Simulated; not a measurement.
**SiO2 (Quartz): G0W0 against the exchange fraction of its start**

Aim: G0W0 for SiO2 (Quartz) as the exact-exchange fraction of the start is raised.

Main program and level: unnamed code; G0W0 on a series of starts, plane waves, PAW.

Report form: the programs' logs are mostly left out.

### 1. The starting structure

It takes space group P3_121 (No. 152, trigonal). Conventional cell: a = 4.916 Å, b = 4.916 Å, c = 5.409 Å, α = 90.00°, β = 90.00°, γ = 120.00°. Si has 4 O at 1.61 Å nearest. Nearest to O lie 2 Si at 1.61 Å. Farther neighbours and most contacts between anions are not listed.

The cell and positions come from the Crystallography Open Database and are kept as given unless a step says otherwise.

### 2. Start PBE

G0W0 replaces the xc potential by the self-energy, built once from these orbitals. Only a window of levels is corrected, while the sums run over the empty bands that the input names. This step takes PAW set soft_1 files.

This step: G0W0 on PBE, plane waves, PAW; PAW set soft_1.

Input file input.yaml:

```yaml
crystal:
  lattice:
    - [4.9158, 0.0, 0.0]
    - [-2.4579, 4.2572076799, 0.0]
    - [0.0, 0.0, 5.4091]
  atoms:
    - { symbol: Si, position: [0.5303, 0.0, 0.3333333333] }
    - { symbol: Si, position: [0.0, 0.5303, 0.6666666667] }
    - { symbol: Si, position: [0.4697, 0.4697, 0.0] }
    - { symbol: O, position: [0.1462, 0.4142, 0.881] }
    - { symbol: O, position: [0.5858, 0.732, 0.2143333333] }
    - { symbol: O, position: [0.268, 0.8538, 0.5476666667] }
    - { symbol: O, position: [0.4142, 0.1462, 0.119] }
    - { symbol: O, position: [0.732, 0.5858, 0.7856666667] }
    - { symbol: O, position: [0.8538, 0.268, 0.4523333333] }
kpoints:
  mp_grid: { grid: [6, 6, 2] }
hamiltonian:
  xc: pbe
  pseudopotentials: { kind: paw, paw: { folder: soft_1 } }
scf:
  occupations: { method: fixed }
gw:
  n_empty_bands: 472
  ecut_chi: 150.0
  qp_bands: [v3, c3]
  qp_kpoints: band_edges
  screening: { model: contour_deformation }
```

Command:

```
dft run input.yaml --threads 2 --pin off --max-ram 73728MiB --backend cuda --events-out ev --progress --plain --runs-dir out --devices 1 --max-vram 13GiB
```

Run time: 36 s. Hardware: 1 × NVIDIA H100 80GB HBM3 (shared by 6 runs) with 2 threads of AMD EPYC 7R13 (Zen 3), shared host; peak memory 1.8 GiB.

Numbers from this step:

- bands summed: 496
- RPA ε∞ on this mesh (eigenvalues): 2.336, 2.336, 2.367
- plane waves in the screening matrix: 455
- q-points in the mesh: 72
- G0W0 gap on the mesh: 8.952 eV
- k of the valence top: 0.3333, 0.3333, 0
- k of the conduction bottom: 0, 0, 0
- starting gap on the mesh: 6.000 eV
- Z at the valence top: 0.8069
- Z at the conduction bottom: 0.8665
- least direct G0W0 gap on the computed points: 9.323 eV

The gap on the mesh goes from 6.00 eV to 8.95 eV, a correction of +2.95 eV. Between the two edge states, bare exchange in place of the xc potential would open the gap by 10.51 eV, and correlation takes back 7.55 eV.

### 3. Start PBE with 5 % screened exact exchange

The share of exact exchange in the start is moved, to follow start and result together. These starts are built on PBE, whatever the semilocal base run was.

This step: G0W0 on PBE, screened, (fraction 0.05, omega 0.2078 1/A), plane waves, PAW; PAW set soft_1.

Edit input.yaml of step 2 so:

```diff
@@ -18,3 +18,6 @@
 hamiltonian:
-  xc: pbe
+  xc:
+    exchange: pbe
+    correlation: pbe
+    exx: { coeff: 0.05, omega: 0.2078 }
   pseudopotentials: { kind: paw, paw: { folder: soft_1 } }
```

Wall time 58 s (1 × NVIDIA H100 80GB HBM3 (shared by 6 runs) with 2 threads); peak memory 2.2 GiB.

This step gave:

- bands summed: 496
- RPA ε∞ on this mesh (eigenvalues): 2.282, 2.282, 2.312
- plane waves in the screening matrix: 455
- q-points in the mesh: 72
- G0W0 gap on the mesh: 9.117 eV
- k of the valence top: 0.3333, 0.3333, 0
- k of the conduction bottom: 0, 0, 0
- starting gap on the mesh: 6.362 eV
- Z at the valence top: 0.8129
- Z at the conduction bottom: 0.8713
- least direct G0W0 gap on the computed points: 9.489 eV

Against the run with 6×6×2 mesh, 472 empty bands, screening to 150 eV, PAW set soft_1 files on PBE, the gap moves by +0.17 eV, while the start moved by +0.36 eV.

### 4. Start PBE with 40 % screened exact exchange

This step: G0W0 on PBE, screened, (fraction 0.4, omega 0.2078 1/A), plane waves, PAW; PAW set soft_1.

Edit input.yaml of step 3 so:

```diff
@@ -21,3 +21,3 @@
     correlation: pbe
-    exx: { coeff: 0.05, omega: 0.2078 }
+    exx: { coeff: 0.4, omega: 0.2078 }
   pseudopotentials: { kind: paw, paw: { folder: soft_1 } }
```

Wall time 62 s (1 × NVIDIA H100 80GB HBM3 (shared by 6 runs) with 2 threads); peak memory 2.2 GiB.

Numbers from this step:

| Property | Result |
| --- | --- |
| bands summed | 496 |
| RPA ε∞ on this mesh (eigenvalues) | 1.996, 1.996, 2.015 |
| plane waves in the screening matrix | 455 |
| G0W0 gap on the mesh | 10.13 eV |
| k of the valence top | 0.3333, 0.3333, 0 |
| k of the conduction bottom | 0, 0, 0 |
| starting gap on the mesh | 8.958 eV |
| least direct G0W0 gap on the computed points | 10.50 eV |

Against the run with 6×6×2 mesh, 472 empty bands, screening to 150 eV, PAW set soft_1 files on PBE with 5 % screened exact exchange, the gap moves by +1.01 eV, while the start moved by +2.60 eV.

### 5. Start PBE with 60 % screened exact exchange

This step: G0W0 on PBE, screened, (fraction 0.6, omega 0.2078 1/A), plane waves, PAW; PAW set soft_1.

Edit input.yaml of step 4 so:

```diff
@@ -21,3 +21,3 @@
     correlation: pbe
-    exx: { coeff: 0.4, omega: 0.2078 }
+    exx: { coeff: 0.6, omega: 0.2078 }
   pseudopotentials: { kind: paw, paw: { folder: soft_1 } }
```

Wall time 54 s (1 × NVIDIA H100 80GB HBM3 (shared by 6 runs) with 2 threads); peak memory 2.2 GiB; 62 s of CPU time.

This step gave:

| Property | Result |
| --- | --- |
| bands summed | 496 |
| RPA ε∞ on this mesh (eigenvalues) | 1.881, 1.881, 1.896 |
| plane waves in the screening matrix | 455 |
| G0W0 gap on the mesh | 10.62 eV |
| k of the valence top | 0.3333, 0.3333, 0 |
| k of the conduction bottom | 0, 0, 0 |
| starting gap on the mesh | 10.48 eV |
| least direct G0W0 gap on the computed points | 10.99 eV |

Against the run with 6×6×2 mesh, 472 empty bands, screening to 150 eV, PAW set soft_1 files on PBE with 40 % screened exact exchange, the gap moves by +0.49 eV, while the start moved by +1.52 eV.

### 6. Start PBE with 75 % screened exact exchange

This step: G0W0 on PBE, screened, (fraction 0.75, omega 0.2078 1/A), plane waves, PAW; PAW set soft_1.

Edit input.yaml of step 5 so:

```diff
@@ -21,3 +21,3 @@
     correlation: pbe
-    exx: { coeff: 0.6, omega: 0.2078 }
+    exx: { coeff: 0.75, omega: 0.2078 }
   pseudopotentials: { kind: paw, paw: { folder: soft_1 } }
```

The job ended after 58 s (1 × NVIDIA H100 80GB HBM3 (shared by 6 runs) with 2 threads; peak memory 2.2 GiB).

Numbers from this step:

* bands summed: 496
* RPA ε∞ on this mesh (eigenvalues): 1.809, 1.809, 1.822
* plane waves in the screening matrix: 455
* G0W0 gap on the mesh: 10.95 eV
* k of the valence top: 0.3333, 0.3333, 0
* k of the conduction bottom: 0, 0, 0
* starting gap on the mesh: 11.63 eV
* least direct G0W0 gap on the computed points: 11.32 eV

Against the run with 6×6×2 mesh, 472 empty bands, screening to 150 eV, PAW set soft_1 files on PBE with 60 % screened exact exchange, the gap moves by +0.33 eV, while the start moved by +1.15 eV.

### 7. Start PBE with 90 % screened exact exchange

This step: G0W0 on PBE, screened, (fraction 0.9, omega 0.2078 1/A), plane waves, PAW; PAW set soft_1.

Edit input.yaml of step 6 so:

```diff
@@ -21,3 +21,3 @@
     correlation: pbe
-    exx: { coeff: 0.75, omega: 0.2078 }
+    exx: { coeff: 0.9, omega: 0.2078 }
   pseudopotentials: { kind: paw, paw: { folder: soft_1 } }
```

The job ended after 61 s (1 × NVIDIA H100 80GB HBM3 (shared by 6 runs) with 2 threads; peak memory 2.2 GiB).

This step gave:

```yaml
bands_summed: 496
rpa_eps_infinity_on_this_mesh_eigenvalues: 1.748, 1.748, 1.759
plane_waves_in_the_screening_matrix: 455
g0w0_gap_on_the_mesh: 11.26 eV
k_of_the_valence_top: 0.3333, 0.3333, 0
k_of_the_conduction_bottom: 0, 0, 0
starting_gap_on_the_mesh: 12.80 eV
least_direct_g0w0_gap_on_the_computed_points: 11.62 eV
```

Against the run with 6×6×2 mesh, 472 empty bands, screening to 150 eV, PAW set soft_1 files on PBE with 75 % screened exact exchange, the gap moves by +0.31 eV, while the start moved by +1.17 eV.

### 8. The series

All with 6×6×2 mesh, 472 empty bands, screening to 150 eV, PAW set soft_1 files. The hybrids mix exact exchange into PBE, at short range alone; the row at zero is PBE. Times are wall times on 1 × NVIDIA H100 80GB HBM3 (shared by 6 runs) with 2 threads of AMD EPYC 7R13 (Zen 3), shared host, good to a factor of about two.

```tsv
exact-exchange fraction	starting gap (eV)	G0W0 gap (eV)	shift (eV)	mean RPA ε∞	time
0	6.00	8.95	+2.95	2.35	36 s
0.05	6.36	9.12	+2.76	2.29	58 s
0.4	8.96	10.13	+1.17	2.00	62 s
0.6	10.48	10.62	+0.14	1.89	54 s
0.75	11.63	10.95	−0.68	1.81	58 s
0.9	12.80	11.26	−1.54	1.75	61 s
```

The parts of the quasiparticle energy at the two band edges (eV; QP = start + Σx + Σc − Vxc):

```tsv
run	edge	start	Σx	Σc	Vxc	Z	QP
PBE	valence top	2.51	-26.85	4.11	-20.92	0.81	0.69
PBE	conduction bottom	8.51	-7.82	-3.44	-12.40	0.87	9.65
PBE with 90 % screened exact exchange	valence top	-2.53	-26.89	2.66	-26.00	0.88	-0.76
PBE with 90 % screened exact exchange	conduction bottom	10.27	-5.80	-2.66	-8.68	0.93	10.50
```

For a hybrid start, Vxc holds its share of exact exchange.

### 9. Summary of results

```yaml
pbe: start 6.00 eV, G0W0 8.95 eV
pbe_with_5_screened_exact_exchange: start 6.36 eV, G0W0 9.12 eV
pbe_with_40_screened_exact_exchange: start 8.96 eV, G0W0 10.13 eV
pbe_with_60_screened_exact_exchange: start 10.48 eV, G0W0 10.62 eV
pbe_with_75_screened_exact_exchange: start 11.63 eV, G0W0 10.95 eV
pbe_with_90_screened_exact_exchange: start 12.80 eV, G0W0 11.26 eV
known_limits: not at the basis limit; coarse k mesh
```

What this shows: From 0 to 0.9 the starting gap changes by +6.80 eV and the G0W0 gap by +2.31 eV, while the mean ε∞ goes from 2.35 to 1.75. The correction changes sign near 0.63, where start and G0W0 agree at about 10.68 eV. Bands and cutoff are finite, so the gap is not at the basis limit. The miss can reach some tenths of an eV and take either sign; the mesh is an error of its own. The 6×6×2 mesh is coarse for this cell (its supercell is 11 Å along the shortest edge). The RPA ε∞ on it, from the PBE start, is 2.34 and 2.37; such meshes misread the long-range screening, most where the gap is narrow.

[Paths, hosts, dates, memory and timing lines, banners, echoed tables and standing remarks are left out of the program output.]

[Logs are printed without paths, hosts, clocks, repeated set-up lines and the standing remarks that a program may print on its own settings, such as how far it seeks lower states.]

[Runs of the session that timed out or met a known fault of the program may be left out.]

[Cells called generated may have been cut or substituted from an entry of the Crystallography Open Database or the Materials Project.]

[Hosts, paths, dates, database ids (printed as entryN), source tags and the programs' standing remarks are cut or masked in the printed files.]
